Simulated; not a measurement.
## KCoF3: which magnetic order is lowest

Aim: find out whether KCoF3 carries moments, and which collinear order costs least.

Method: PBEsol with U = 3.5 eV on Co d; plane-wave spin-polarised DFT, collinear, default PAW files, self-consistent single point.

**1. Set-up**

The structure is cubic, space group Pm-3m (No. 221). The conventional cell has a = 4.071 Å, b = 4.071 Å, c = 4.071 Å, α = 90.00°, β = 90.00°, γ = 90.00°. Nearest to K lie 12 F at 2.88 Å. Nearest to Co lie 6 F at 2.04 Å. Nearest to F lie 2 Co at 2.04 Å and 4 K at 2.88 Å. Farther neighbours and most contacts between anions are not listed.

**2. Run 1 (ferro +)**

The density is converged from the given moments; the state reached depends on that start.

All moments start parallel, the simplest order.

The input, input.yaml:

```yaml
crystal:
  lattice:
    - [4.071, 0.0, 0.0]
    - [0.0, 4.071, 0.0]
    - [0.0, 0.0, 4.071]
  atoms:
    - { symbol: K, position: [0.0, 0.0, 0.0] }
    - { symbol: Co, position: [0.5, 0.5, 0.5], spin: 3.0 }
    - { symbol: F, position: [0.0, 0.5, 0.5] }
    - { symbol: F, position: [0.5, 0.0, 0.5] }
    - { symbol: F, position: [0.5, 0.5, 0.0] }
magnetization:
  spin_polarized: true
kpoints:
  mp_grid: { grid: [8, 8, 8] }
hamiltonian:
  xc: pbesol
  hubbard:
    sites: [{ species: Co, l: d, u_eff: 3.5 }]
    projectors: ortho-atomic
scf:
  occupations: { method: fermi_dirac, width: 0.02 }
checkpoint:
  write: ground.run
  compress: false
  write_wavefunctions: false
  write_every: 100000
```

The run is started by

```sh
$ dft run input.yaml --threads 8 --pin off --max-ram 15360MiB --backend cpu --events-out ev --progress --plain --runs-dir out
```

Numbers of over 12 decimals in the logs are rounded to 6 here.

What it wrote:

```text
Engine: dft, aarch64-unknown-linux-gnu
Pseudopotentials: kind: paw
Pseudopotential: K, paw, valence charge 9, recommended cutoff 420 eV (normal), K.paw
Pseudopotential: Co, paw, valence charge 17, recommended cutoff 420 eV (normal), Co.paw
Pseudopotential: F, paw, valence charge 7, recommended cutoff 420 eV (normal), F.paw
Functional definition: PBEsol
  exchange = pbesol_x
  correlation = pbesol_c
Crystal: 5 atoms, lattice volume = 67.469 Å³
Basis set: ecut = 420 eV, 1357 PW (Γ)
Bands: 30, of which v1, the nominal top of the filled ones, is band 24 counted from 1 (23 counted from 0)
Symmetry: 48 space group operations
Space group: Pm-3m (ITA 221), of the structure as read, at distance tolerance 4.1e-5 Å
Magnetic group: BNS 221.92 (UNI 1594), of the structure as read, at distance tolerance 4.1e-5 Å
k-points: 35 of 512
Non-local potential: K, projectors of the file, l = 0: 3, l = 1: 2, l = 2: 2
Non-local potential: Co, projectors of the file, l = 0: 3, l = 1: 2, l = 2: 3, l = 3: 1
Non-local potential: F, projectors of the file, l = 0: 2, l = 1: 2, l = 2: 1
PAW form: soft (Blöchl's): semilocal exchange-correlation on the pseudo side does not see the compensation charge
PAW frozen core: K, regenerated for the run's functional, and the local potential with it (the file was generated under x = pbe(κ = 0.804, μ = 0.219515), c = pbe(β = 0.066725))
PAW frozen core: Co, regenerated for the run's functional, and the local potential with it (the file was generated under x = pbe(κ = 0.804, μ = 0.219515), c = pbe(β = 0.066725))
PAW frozen core: F, regenerated for the run's functional, and the local potential with it (the file was generated under x = pbe(κ = 0.804, μ = 0.219515), c = pbe(β = 0.066725))
PAW one-centre angular grid: K, 110 points (default); XC on 64 Gauss nodes
PAW one-centre angular grid: Co, 590 points (default); XC on 64 Gauss nodes
PAW one-centre angular grid: F, 110 points (default); XC on 64 Gauss nodes
Initial density: superposition of atomic densities (chi_scale 0.1, normalization cell, long waves kept (reshape's long-wave potential 0.00 eV rms))
Starting moments: Σ|m| = 3 μB on 1 of 5 sites
Initial wavefunctions: pseudopotential atomic-orbital guess
Functional: x = pbesol(κ = 0.804, μ = 0.123457), c = pbesol(β = 0.046)
SCF iter   1: F=—  HF=-9031.480438 eV  |F-HF|=—  |Δ(HF+E_count)|=         —  Δρ=4.20e-1 (↑1.63e-1 ↓4.20e-1)  dr2=1.68e2  dr2_m=1.46e1  M=0.498 μB ∫|m|=0.516 μB  β_m=0.30  ethr=3.10e-3  ⟨swp⟩=6.8  Hψ=9249  notcnv=0
preconditioner: auto → Kerker (q_TF=auto, 2.569 Å⁻¹)  [metal: Δε(μ)=0.009 eV  Ē_g=14.224 eV  σ=0.020 eV  W_gap=0.11  n_scr=18 (ndim 8)  ℏωp=27.5 eV  f_vac=0.014  D(μ)=7.46/eV (n_scr^D=92)]
spin=Collinear: Kerker preconditioning applied to the charge; magnetization (m = ρ↑ − ρ↓) channel mixes plain (no charge-response kernel on spin).
SCF iter   2: F=—  HF=-9011.412696 eV  |F-HF|=—  |Δ(HF+E_count)|=    2.01e1  Δρ=1.07e-1 (↑4.39e-2 ↓1.07e-1)  dr2=4.13e0  dr2_m=1.54e0  M=3.000 μB ∫|m|=3.003 μB  β_m=1.00  ethr=3.10e-3  ⟨swp⟩=3.8  Hψ=5662  notcnv=0  defer=79
SCF iter   3: F=—  HF=-9010.335826 eV  |F-HF|=—  |Δ(HF+E_count)|=    1.08e0  Δρ=3.49e-2 (↑3.20e-2 ↓3.49e-2)  dr2=1.41e0  dr2_m=8.13e-3  M=3.000 μB ∫|m|=3.008 μB  β_m=1.00  ethr=3.10e-3  ⟨swp⟩=2.6  Hψ=4712  notcnv=0  defer=95
SCF iter   4: F=—  HF=-9010.819988 eV  |F-HF|=—  |Δ(HF+E_count)|=   4.84e-1  Δρ=1.54e-2 (↑1.54e-2 ↓1.28e-2)  dr2=4.90e-1  dr2_m=4.12e-3  M=3.000 μB ∫|m|=3.009 μB  β_m=0.30  ethr=2.99e-3  ⟨swp⟩=2.9  Hψ=4861  notcnv=0  defer=104
Mixer restart at iter 4: flushing history
spin-set hold released at iteration 4 (site moments contracting): the magnetisation degrees of freedom join the quasi-Newton model from the next iteration; the mixer history was flushed
SCF iter   5: F=—  HF=-9010.895134 eV  |F-HF|=—  |Δ(HF+E_count)|=   7.51e-2  Δρ=7.81e-3 (↑6.25e-3 ↓7.81e-3)  dr2=1.74e-1  dr2_m=6.30e-3  M=3.000 μB ∫|m|=3.016 μB  β_m=0.47  ethr=1.04e-3  ⟨swp⟩=2.4  Hψ=4305  notcnv=0  defer=105
SCF iter   6: F=—  HF=-9011.110185 eV  |F-HF|=—  |Δ(HF+E_count)|=   2.15e-1  Δρ=6.42e-3 (↑4.20e-3 ↓6.42e-3)  dr2=1.06e-1  dr2_m=3.36e-3  M=3.000 μB ∫|m|=3.020 μB  β_m=0.74  ethr=3.70e-4  ⟨swp⟩=2.3  Hψ=3004  notcnv=0  defer=105
SCF iter   7: F=—  HF=-9011.140902 eV  |F-HF|=—  |Δ(HF+E_count)|=   3.07e-2  Δρ=1.90e-3 (↑1.88e-3 ↓1.90e-3)  dr2=2.21e-2  dr2_m=2.32e-5  M=3.000 μB ∫|m|=3.022 μB  β_m=0.87  ethr=2.25e-4  ⟨swp⟩=3.1  Hψ=4044  notcnv=0  defer=105
SCF iter   8: F=—  HF=-9011.136501 eV  |F-HF|=—  |Δ(HF+E_count)|=   4.40e-3  Δρ=1.59e-3 (↑1.10e-3 ↓1.59e-3)  dr2=6.25e-3  dr2_m=1.00e-4  M=3.000 μB ∫|m|=3.021 μB  β_m=0.93  ethr=4.70e-5  ⟨swp⟩=3.1  Hψ=3777  notcnv=0  defer=102
SCF iter   9: F=—  HF=-9011.134890 eV  |F-HF|=—  |Δ(HF+E_count)|=   1.61e-3  Δρ=9.40e-4 (↑9.40e-4 ↓8.45e-4)  dr2=1.27e-3  dr2_m=2.44e-6  M=3.000 μB ∫|m|=3.021 μB  β_m=0.84  ethr=1.33e-5  ⟨swp⟩=2.8  Hψ=3826  notcnv=0  defer=103
[...]
SCF 1 converged in 14 iterations: F = -9011.134441 eV  dr2 = 3.84e-9
  greatest PAW one-centre occupation: 1.004 electrons in one spin orbital (limit 2), on the Co atom at site 1 (counted from 0), in its partial waves of l = 1
Symmetry: 12 space group operations
k-points: 65 of 512
Initial density: read from a saved state, or passed on in memory by an earlier SCF of this step, an earlier step, the calling program or the single point that the run made first
Starting moments: Σ|m| = 3 μB on 1 of 5 sites; this step starts from the density that it was given
[...]
preconditioner: auto → Resta (q_TF=auto, 2.569 Å⁻¹)  ε∞=4.0  [insulator: Δε(μ)=2.386 eV  Ē_g=16.312 eV  σ=0.020 eV  W_gap=1.00  n_scr=18 (ndim 8)  ℏωp=28.2 eV  f_vac=0.066  D(μ)=0.00/eV (n_scr^D=0)  ε∞_Penn≈4.0]
spin=Collinear: Resta preconditioning applied to the charge; magnetization (m = ρ↑ − ρ↓) channel mixes plain (no charge-response kernel on spin).
[...]
SCF iter   7: F=-9012.082042 eV  HF=-9012.082042 eV  |F-HF|=1.70e-9  |Δ(HF+E_count)|=   8.84e-9  Δρ=1.32e-6 (↑1.32e-6 ↓1.15e-6)  dr2=1.90e-9  dr2_m=2.94e-11  M=3.000 μB ∫|m|=3.021 μB  ethr=1.26e-10  ⟨swp⟩=1.0  Hψ=10241  notcnv=0
SCF iter   8: F=-9012.082042 eV  HF=-9012.082042 eV  |F-HF|=1.69e-9  |Δ(HF+E_count)|=  5.46e-12  Δρ=1.31e-6 (↑1.31e-6 ↓1.15e-6)  dr2=1.90e-9  dr2_m=2.96e-11  M=3.000 μB ∫|m|=3.021 μB  ethr=4.05e-12  ⟨swp⟩=1.0  Hψ=11420  notcnv=0
SCF 2 converged in 8 iterations: F = -9012.082042 eV  dr2 = 1.90e-9
iter 1 solved again at ethr=2.80e-7 eV; its pass at ethr=3.10e-3 eV (dr2=1.31e-4 eV) is discarded
SCF iter   1: F=—  HF=-9012.082043 eV  |F-HF|=—  |Δ(HF+E_count)|=         —  Δρ=1.14e-6 (↑1.14e-6 ↓9.51e-7)  dr2=1.10e-9  dr2_m=2.76e-11  M=3.000 μB ∫|m|=3.021 μB  β_m=0.30  ethr=2.80e-7  ⟨swp⟩=3.0  Hψ=26953  notcnv=0
eigensolver tolerance schedule: the retry pair's looser diagonalisation over-reported the residual by 119853.32 of it (diagonalisation noise at an unbounded share of the residual, at the tolerance the schedule requests for it); recorded, not acted on — ethr = c·dr2/N_el stays at c = 1.0e-1
preconditioner: auto → Resta (q_TF=auto, 2.569 Å⁻¹)  ε∞=4.0  [insulator: Δε(μ)=2.699 eV  Ē_g=16.318 eV  σ=0.020 eV  W_gap=1.00  n_scr=18 (ndim 8)  ℏωp=28.2 eV  f_vac=0.065  D(μ)=0.00/eV (n_scr^D=0)  ε∞_Penn≈4.0]
spin=Collinear: Resta preconditioning applied to the charge; magnetization (m = ρ↑ − ρ↓) channel mixes plain (no charge-response kernel on spin).
SCF iter   2: F=—  HF=-9012.082042 eV  |F-HF|=—  |Δ(HF+E_count)|=   7.22e-7  Δρ=7.44e-7 (↑7.44e-7 ↓6.48e-7)  dr2=6.28e-10  dr2_m=1.87e-11  M=3.000 μB ∫|m|=3.021 μB  β_m=0.53  ethr=2.33e-12  ⟨swp⟩=5.8  Hψ=15985  notcnv=0
SCF iter   3: F=-9012.082042 eV  HF=-9012.082042 eV  |F-HF|=5.82e-11  |Δ(HF+E_count)|=  1.56e-10  Δρ=2.58e-7 (↑2.14e-7 ↓2.58e-7)  dr2=8.32e-11  dr2_m=3.90e-12  M=3.000 μB ∫|m|=3.021 μB  ethr=1.34e-12  ⟨swp⟩=1.0  Hψ=10723  notcnv=0
SCF 3 converged in 3 iterations: F = -9012.082042 eV  dr2 = 8.32e-11
Symmetry: 4 space group operations
k-points: 150 of 512
Initial wavefunctions: those read from a saved state, or passed on in memory by an earlier step or the calling program
iter 1 solved again at ethr=1.00e-12 eV; its pass at ethr=2.13e-6 eV (dr2=8.34e-11 eV) is discarded
SCF iter   1: F=—  HF=-9012.082042 eV  |F-HF|=—  |Δ(HF+E_count)|=         —  Δρ=2.58e-7 (↑2.13e-7 ↓2.58e-7)  dr2=8.33e-11  dr2_m=3.89e-12  M=3.000 μB ∫|m|=3.021 μB  ethr=1.00e-12  ⟨swp⟩=1.0  Hψ=45106  notcnv=0
spin=Collinear: Resta preconditioning applied to the charge; magnetization (m = ρ↑ − ρ↓) channel mixes plain (no charge-response kernel on spin).
SCF iter   2: F=—  HF=-9012.082042 eV  |F-HF|=—  |Δ(HF+E_count)|=   3.17e-7  Δρ=5.23e-5 (↑3.46e-5 ↓5.23e-5)  dr2=3.19e-6  dr2_m=9.42e-8  M=3.000 μB ∫|m|=3.021 μB  ethr=2.13e-6  ⟨swp⟩=1.0  Hψ=30912  notcnv=0
SCF iter   3: F=-9012.082042 eV  HF=-9012.082042 eV  |F-HF|=2.84e-8  |Δ(HF+E_count)|=   3.09e-7  Δρ=4.54e-6 (↑3.63e-6 ↓4.54e-6)  dr2=2.74e-8  dr2_m=4.12e-10  M=3.000 μB ∫|m|=3.021 μB  ethr=2.13e-10  ⟨swp⟩=1.5  Hψ=19517  notcnv=0
an SCF along what the orbitals of the run's state read of its open shells (or to have them read: on a GPU, or by another smearing), with 44 of the crystal's symmetry operations given up (150 k-points in place of 35), reached no lower state that the run goes on to. This is no proof of a minimum
SCF converged after 3 iterations
Magnetization: 3.0000 μB (25.0000 up, 22.0000 down)
Absolute magnetization: 3.0189 μB (∫|ρ↑−ρ↓|, with the PAW one-centre terms)
Spin contamination: 0.0029 ħ² per cell (⟨S²⟩ above its minimum at these occupations)
Per-site moments (μB) at R_I (Å): [(-0.00051595, 1.187436), (2.615837, 0.83964375), (0.059297, 0.83964375), (0.059297, 0.83964375), (0.059297, 0.83964375)]
Free energy (F): -9012.082042 eV
Harris-Foulkes:  -9012.082042 eV  (|F-HF|=5.82e-11)
Internal energy: -9012.082042 eV  (E = F + TS)
E sigma→0 (E₀):  -9012.082042 eV
Fermi energy:    6.863842 eV
--- Per-component energies (eV) ---
  E_band       = -610.774810
  E_kinetic    = 1311.942402
  E_local      = -6441.122100  (includes V_loc(G=0)·N_el)
  E_nonlocal   = 704.951177
  E_hartree    = 2604.440337
  E_xc         = -522.192182
  E_vxc        = -665.857832  (∫ρ·V_xc dr)
  E_hubbard    = 0.421592  (on-site DFT+U / exact-exchange correction)
  E_vhub       = -11.814136  (the Hubbard potential's part of the band-sum identity)
  E_paw        = -2829.234682  (= ΣΔE_a)
  E_vpaw       = -717.761881  (= ΣTr[D̂ρ^β])
  E_aug_tail   = 0.006620  (compensation charges beyond the density's cutoff)
  E_ewald      = -3841.718838
  E_core_change = 0.423632  (= ΣΔE_core)
  E_smearing   = -0.000000  (= −TS)
  E_closure    = -0.000000  (closes the sum)
  Σ components = -9012.082042   (vs F -9012.082042, Δ=0.00e0)
--- Band table (eV; the first three rows and the last of 130) ---
  k-point 0 ↑: bands = [... 20 lower, 2.5915, 2.6048, 2.7504, 2.7792, 2.7792, 9.3126, 13.2610, 13.2610, ... 2 higher]
  k-point 1 ↑: bands = [... 20 lower, 2.6733, 2.6818, 2.9140, 3.0245, 3.0868, 9.5986, 13.3895, 13.4019, ... 2 higher]
  k-point 2 ↑: bands = [... 20 lower, 2.6501, 2.6528, 3.1926, 3.4622, 3.4963, 10.3719, 13.6321, 13.7108, ... 2 higher]
  k-point 64 ↓: bands = [... 20 lower, 5.4644, 5.4644, 8.8883, 10.3869, 10.3869, 13.3277, 13.3435, 13.3435, ... 2 higher]
Occupation matrices written to <dir>
```

Run time: 36 s. Hardware: 8 threads of Arm Neoverse V1, shared host; peak memory 1.6 GiB.

Site moment by atom:

```tsv
atom	site moment (μB)
K1	0.00
Co2	2.62
F3	0.06
F4	0.06
F5	0.06
```

The run ends ferromagnetic, with moments up to 2.62 μB.

**3. Order 2, typed as antiferro q=(1/2,1/2,1/2) +−**

Wavevectors q are in fractions of the reciprocal vectors of the first cell as typed.

Opposed moments come next; the k mesh has the same density, so that energies compare.

To compare like with like, the orbital state of the lowest run so far is carried over.

This order needs a doubled cell of 10 atoms.

The input, input.yaml:

```yaml
crystal:
  lattice:
    - [8.142, 0.0, 0.0]
    - [4.071, 4.071, 0.0]
    - [4.071, 0.0, 4.071]
  atoms:
    - { symbol: K, position: [0.0, 0.0, 0.0] }
    - { symbol: K, position: [0.5, 0.0, 0.0] }
    - { symbol: Co, position: [0.75, 0.5, 0.5], spin: 3.0 }
    - { symbol: Co, position: [0.25, 0.5, 0.5], spin: -3.0 }
    - { symbol: F, position: [0.5, 0.5, 0.5] }
    - { symbol: F, position: [0.0, 0.5, 0.5] }
    - { symbol: F, position: [0.0, 0.0, 0.5] }
    - { symbol: F, position: [0.5, 0.0, 0.5] }
    - { symbol: F, position: [0.0, 0.5, 0.0] }
    - { symbol: F, position: [0.5, 0.5, 0.0] }
magnetization:
  spin_polarized: true
kpoints:
  mp_grid: { grid: [4, 8, 8] }
hamiltonian:
  xc: pbesol
  hubbard:
    occupation_matrices:
      a1_more:
        matrix:
          - [0.9968, 0.0, 0.0, 0.0, 0.0]
          - [0.0, 0.998, 0.0, 0.0, 0.0]
          - [0.0, 0.0, 0.998, 0.0, 0.0]
          - [0.0, 0.0, 0.0, 0.9968, 0.0]
          - [0.0, 0.0, 0.0, 0.0, 0.998]
      a1_less:
        matrix:
          - [0.139, 0.0716, 0.0716, 0.0, -0.1433]
          - [0.0716, 0.6546, -0.3061, 0.1241, -0.3061]
          - [0.0716, -0.3061, 0.6546, -0.1241, -0.3061]
          - [0.0, 0.1241, -0.1241, 0.139, 0.0]
          - [-0.1433, -0.3061, -0.3061, 0.0, 0.6546]
    sites:
      - { site: 2, l: d, u_eff: 3.5, starting_ns: [{ spin: up, occupation_matrix: a1_more }, { spin: down, occupation_matrix: a1_less }] }
      - { site: 3, l: d, u_eff: 3.5, starting_ns: [{ spin: up, occupation_matrix: a1_less }, { spin: down, occupation_matrix: a1_more }] }
    projectors: ortho-atomic
scf:
  occupations: { method: fermi_dirac, width: 0.02 }
  lower_state_search: "off"
checkpoint:
  write: ground.run
  compress: false
  write_wavefunctions: false
  write_every: 100000
```

What it wrote:

```text
Warning: crystal.symmetry: narrowed to the stabiliser of the occupation matrices — unitary ops 48 → 4, anti-unitary 48 → 4; lowered by the specified shells (site 2, l: d), (site 3, l: d); largest admitted image defect 8.9e-16, smallest excluded 7.4e-5 — at a rounding scale rather than a splitting's, so precision (not physics) most likely lowered the group: (i) a fixed point transcribed at too few decimals — re-emit the block at full precision (to 7 decimals or more, rounded to nearest) from a symmetrised source (a converged report's `n_mat` / `n_mat_spinor`) (of a frozen-density pass: in the run whose state it reads); [rest of the remark cut]
[...]
Crystal: 10 atoms, lattice volume = 134.938 Å³
Basis set: ecut = 420 eV, 2685 PW (Γ)
Bands: 60, of which v1, the nominal top of the filled ones, is band 47 counted from 1 (46 counted from 0)
Symmetry: 4 space group operations
k-points: 78 of 256
[...]
Starting moments: Σ|m| = 6 μB on 2 of 10 sites
[...]
SCF iter   1: F=—  HF=-18060.604106 eV  |F-HF|=—  |Δ(HF+E_count)|=         —  Δρ=3.13e-1 (↑3.13e-1 ↓3.13e-1)  dr2=3.25e2  dr2_m=2.80e1  M=0.000 μB ∫|m|=0.581 μB  β_m=0.30  ethr=3.10e-3  ⟨swp⟩=7.3  Hψ=18963  notcnv=0  defer=14
[...]
SCF iter  13: F=-18024.300928 eV  HF=-18024.300928 eV  |F-HF|=6.56e-9  |Δ(HF+E_count)|=   9.51e-8  Δρ=2.08e-6 (↑2.08e-6 ↓2.08e-6)  dr2=1.16e-8  dr2_m=5.05e-10  M=0.000 μB ∫|m|=5.703 μB  ethr=1.06e-10  ⟨swp⟩=2.9  Hψ=9042  notcnv=0
SCF 1 converged in 13 iterations: F = -18024.300928 eV  dr2 = 1.16e-8
[...]
SCF converged after 13 iterations
Magnetization: 0.0000 μB (47.0000 up, 47.0000 down)
Absolute magnetization: 5.7005 μB (∫|ρ↑−ρ↓|, with the PAW one-centre terms)
[...]
Per-site moments (μB) at R_I (Å): [(-7.556559094646569e-17, 1.187436), (7.555063368954948e-17, 1.187436), (2.576066, 0.839644), (-2.576066, 0.83964375), (1.182542667144535e-16, 0.839644), (0, 0.83964375), (2.2262811419382013e-17, 0.83964375), (-2.2220299275382027e-17, 0.83964375), (-8.836925919667167e-17, 0.83964375), (8.832678641659281e-17, 0.83964375)]
Free energy (F): -18024.300928 eV
[...]
Internal energy: -18024.300928 eV  (E = F + TS)
E sigma→0 (E₀):  -18024.300928 eV
Fermi energy:    6.883501 eV
[...]
--- Specified on-site occupations, and those of the state reported ---
  electrons in the specified blocks: 14.4588 specified, 14.5081 found
  site 3 (l=d) ↑: largest change of an orbital's occupation 0.0153; electrons 2.2418 specified, 2.2694 found; spectral distance 0.0194
  site 2 (l=d) ↓: largest change of an orbital's occupation 0.0153; electrons 2.2418 specified, 2.2694 found; spectral distance 0.0194
[...]
Occupation matrices written to <dir>
```

Elapsed: 8.6 s, on 8 threads; peak memory 1.4 GiB; 66 s of CPU time.

Site moment by atom:

```tsv
atom	site moment (μB)
K1	0.00
K2	0.00
Co3	2.58
Co4	-2.58
F5	0.00
F6	0.00
F7	0.00
F8	0.00
F9	0.00
F10	0.00
```

The run ends antiferromagnetic, with moments up to 2.58 μB, 13.7 meV an atom below the first run in free energy.

**4. Order 3, typed as antiferro q=(0,0,1/2) +−**

A self-consistent run from these starting moments shows which magnetic state they lead to.

The shells start from the occupation matrices of the lowest run so far, in the hope that the orders share one orbital state.

This order needs a doubled cell of 10 atoms.

This run holds the same structure in another cell (a 8.142 → 4.071 Å, b 5.757 → 4.071 Å, c 5.757 → 8.142 Å, α 60.0 → 90.0°, β 45.0 → 90.0°, γ 45.0 → 90.0°).

The input, input.yaml:

```yaml
crystal:
  lattice:
    - [4.071, 0.0, 0.0]
    - [0.0, 4.071, 0.0]
    - [0.0, 0.0, 8.142]
  atoms:
    - { symbol: K, position: [0.0, 0.0, 0.0] }
    - { symbol: K, position: [0.0, 0.0, 0.5] }
    - { symbol: Co, position: [0.5, 0.5, 0.25], spin: 3.0 }
    - { symbol: Co, position: [0.5, 0.5, 0.75], spin: -3.0 }
    - { symbol: F, position: [0.0, 0.5, 0.25] }
    - { symbol: F, position: [0.0, 0.5, 0.75] }
    - { symbol: F, position: [0.5, 0.0, 0.25] }
    - { symbol: F, position: [0.5, 0.0, 0.75] }
    - { symbol: F, position: [0.5, 0.5, 0.0] }
    - { symbol: F, position: [0.5, 0.5, 0.5] }
magnetization:
  spin_polarized: true
kpoints:
  mp_grid: { grid: [8, 8, 4] }
hamiltonian:
  xc: pbesol
  hubbard:
    occupation_matrices:
      a1_more:
        matrix:
          - [0.9938, 0.0, 0.0, 0.0, 0.0]
          - [0.0, 0.998, 0.0, 0.0, 0.0]
          - [0.0, 0.0, 0.998, 0.0, 0.0]
          - [0.0, 0.0, 0.0, 0.9938, 0.0]
          - [0.0, 0.0, 0.0, 0.0, 0.998]
      a1_less:
        matrix:
          - [0.1502, 0.0687, 0.0687, 0.0, -0.1374]
          - [0.0687, 0.6563, -0.3072, 0.119, -0.3072]
          - [0.0687, -0.3072, 0.6563, -0.119, -0.3072]
          - [0.0, 0.119, -0.119, 0.1502, 0.0]
          - [-0.1374, -0.3072, -0.3072, 0.0, 0.6563]
    sites:
      - { site: 2, l: d, u_eff: 3.5, starting_ns: [{ spin: up, occupation_matrix: a1_more }, { spin: down, occupation_matrix: a1_less }] }
      - { site: 3, l: d, u_eff: 3.5, starting_ns: [{ spin: up, occupation_matrix: a1_less }, { spin: down, occupation_matrix: a1_more }] }
    projectors: ortho-atomic
scf:
  occupations: { method: fermi_dirac, width: 0.02 }
  lower_state_search: "off"
checkpoint:
  write: ground.run
  compress: false
  write_wavefunctions: false
  write_every: 100000
```

What it wrote:

```text
[...]
Crystal: 10 atoms, lattice volume = 134.938 Å³
Basis set: ecut = 420 eV, 2699 PW (Γ)
Bands: 60, of which v1, the nominal top of the filled ones, is band 47 counted from 1 (46 counted from 0)
Symmetry: 4 space group operations
k-points: 78 of 256
[...]
Starting moments: Σ|m| = 6 μB on 2 of 10 sites
[...]
Free energy (F): -18024.212955 eV
[...]
Internal energy: -18024.212955 eV  (E = F + TS)
E sigma→0 (E₀):  -18024.212955 eV
Fermi energy:    6.922848 eV
[...]
--- Specified on-site occupations, and those of the state reported ---
  electrons in the specified blocks: 14.5018 specified, 14.4805 found
[...]
Occupation matrices written to <dir>
[key lines of the parts left out:]
SCF converged after 20 iterations
Magnetization: 0.0000 μB (47.0000 up, 47.0000 down)
```

Wall time 16 s (8 threads); peak memory 1.3 GiB.

Site moment by atom:

```tsv
atom	site moment (μB)
K1	0.00
K2	0.00
Co3	2.60
Co4	-2.60
F5	0.06
F6	-0.06
F7	0.06
F8	-0.06
F9	0.00
F10	0.00
```

The run ends antiferromagnetic, with moments up to 2.60 μB, 4.89 meV an atom below the first run in free energy.

(Part 1 of 2 ends here.)

[Logs and program files are shortened in this print: banners, set-up blocks, solver, clock and traceback lines can be left out without a mark of their own.]

[Logs are printed without paths, hosts, clocks, repeated set-up lines and the standing remarks that a program may print on its own settings, such as how far it seeks lower states.]

[Hosts, paths, dates, database ids (printed as entryN), source tags and the programs' standing remarks are cut or masked in the printed files.]

[Where a cell is said to come from a database of computed structures, the database is the Materials Project.]
